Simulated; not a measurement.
## BAs (F-43m): energy less the reference against strain, fitted and tested on a withheld row

System: BAs (F-43m), 1 B and 1 As in the cell. From the study “BAs (F-43m) under biaxial strain in the (001) plane”.

Method: DFT PBE, scalar-relativistic, plane waves, PAW; PAW set soft_1. Settings shared by all rows: cutoff 420 eV. Only the zone centre was solved, so an instability at another wavevector cannot show here.

Stress is positive in compression; energies are extrapolated to zero smearing, and E0 is that at rest; the axis is the normal of the plane; the edges not held and the atoms are relaxed in each cell.

Results; the value marked ? is withheld:

```tsv
strain (%)	energy less the reference (meV/atom)
-4	45.56
-3	25.06
-2	?
-1	2.67
0	0.00
1	2.55
2	9.97
3	21.94
4	38.16
```

Q: Fit the rows given and predict the energy less the reference at strain = -2 %.

**Law.** Counted from rest, the energy starts with the square of the strain, and a cubic term holds the first anharmonic part. In symbols, E = c2 x² + c3 x³, x in %, with energy less the reference in meV/atom.

**Fit.** Least squares on 7 rows gives c2 = 2.6148 and c3 = -0.05783.

```tsv
strain (%)	computed	fit	computed − fit
-4	45.56	45.538	0.022
-3	25.06	25.095	-0.035
-1	2.67	2.673	-0.003
1	2.55	2.557	-0.007
2	9.97	9.997	-0.027
3	21.94	21.972	-0.032
4	38.16	38.136	0.024
```

The cubic term is negative, so stretching costs less than compression of the same size.

**Prediction.** At strain = -2 % the law predicts 10.922 meV/atom. The computed value is 10.90 meV/atom, 0.022 below the prediction. The row lies between fitted rows, so this is an interpolation. The miss is about equal to the rms residual of the fit, 0.024.

Wall times in the study that this comes from, which may hold more runs than are used here (PBE, BAs, 2 atoms, cutoff 420 eV), all on 4 threads of Arm Neoverse V2, shared host:

| run | k-mesh | runs | wall time |
| --- | --- | --- | --- |
| cell relaxation | 10×10×10 | 1 | 2 s |
| cell relaxation | 12×12×12 | 9 | 2.5 to 6.5 s each |
| DFPT phonons | 12×12×12 | 9 | 19 to 70 s each |

[Logs are printed without paths, hosts, clocks, repeated set-up lines and the standing remarks that a program may print on its own settings, such as how far it seeks lower states.]

[Hosts, paths, dates, database ids (printed as entryN), source tags and the programs' standing remarks are cut or masked in the printed files.]
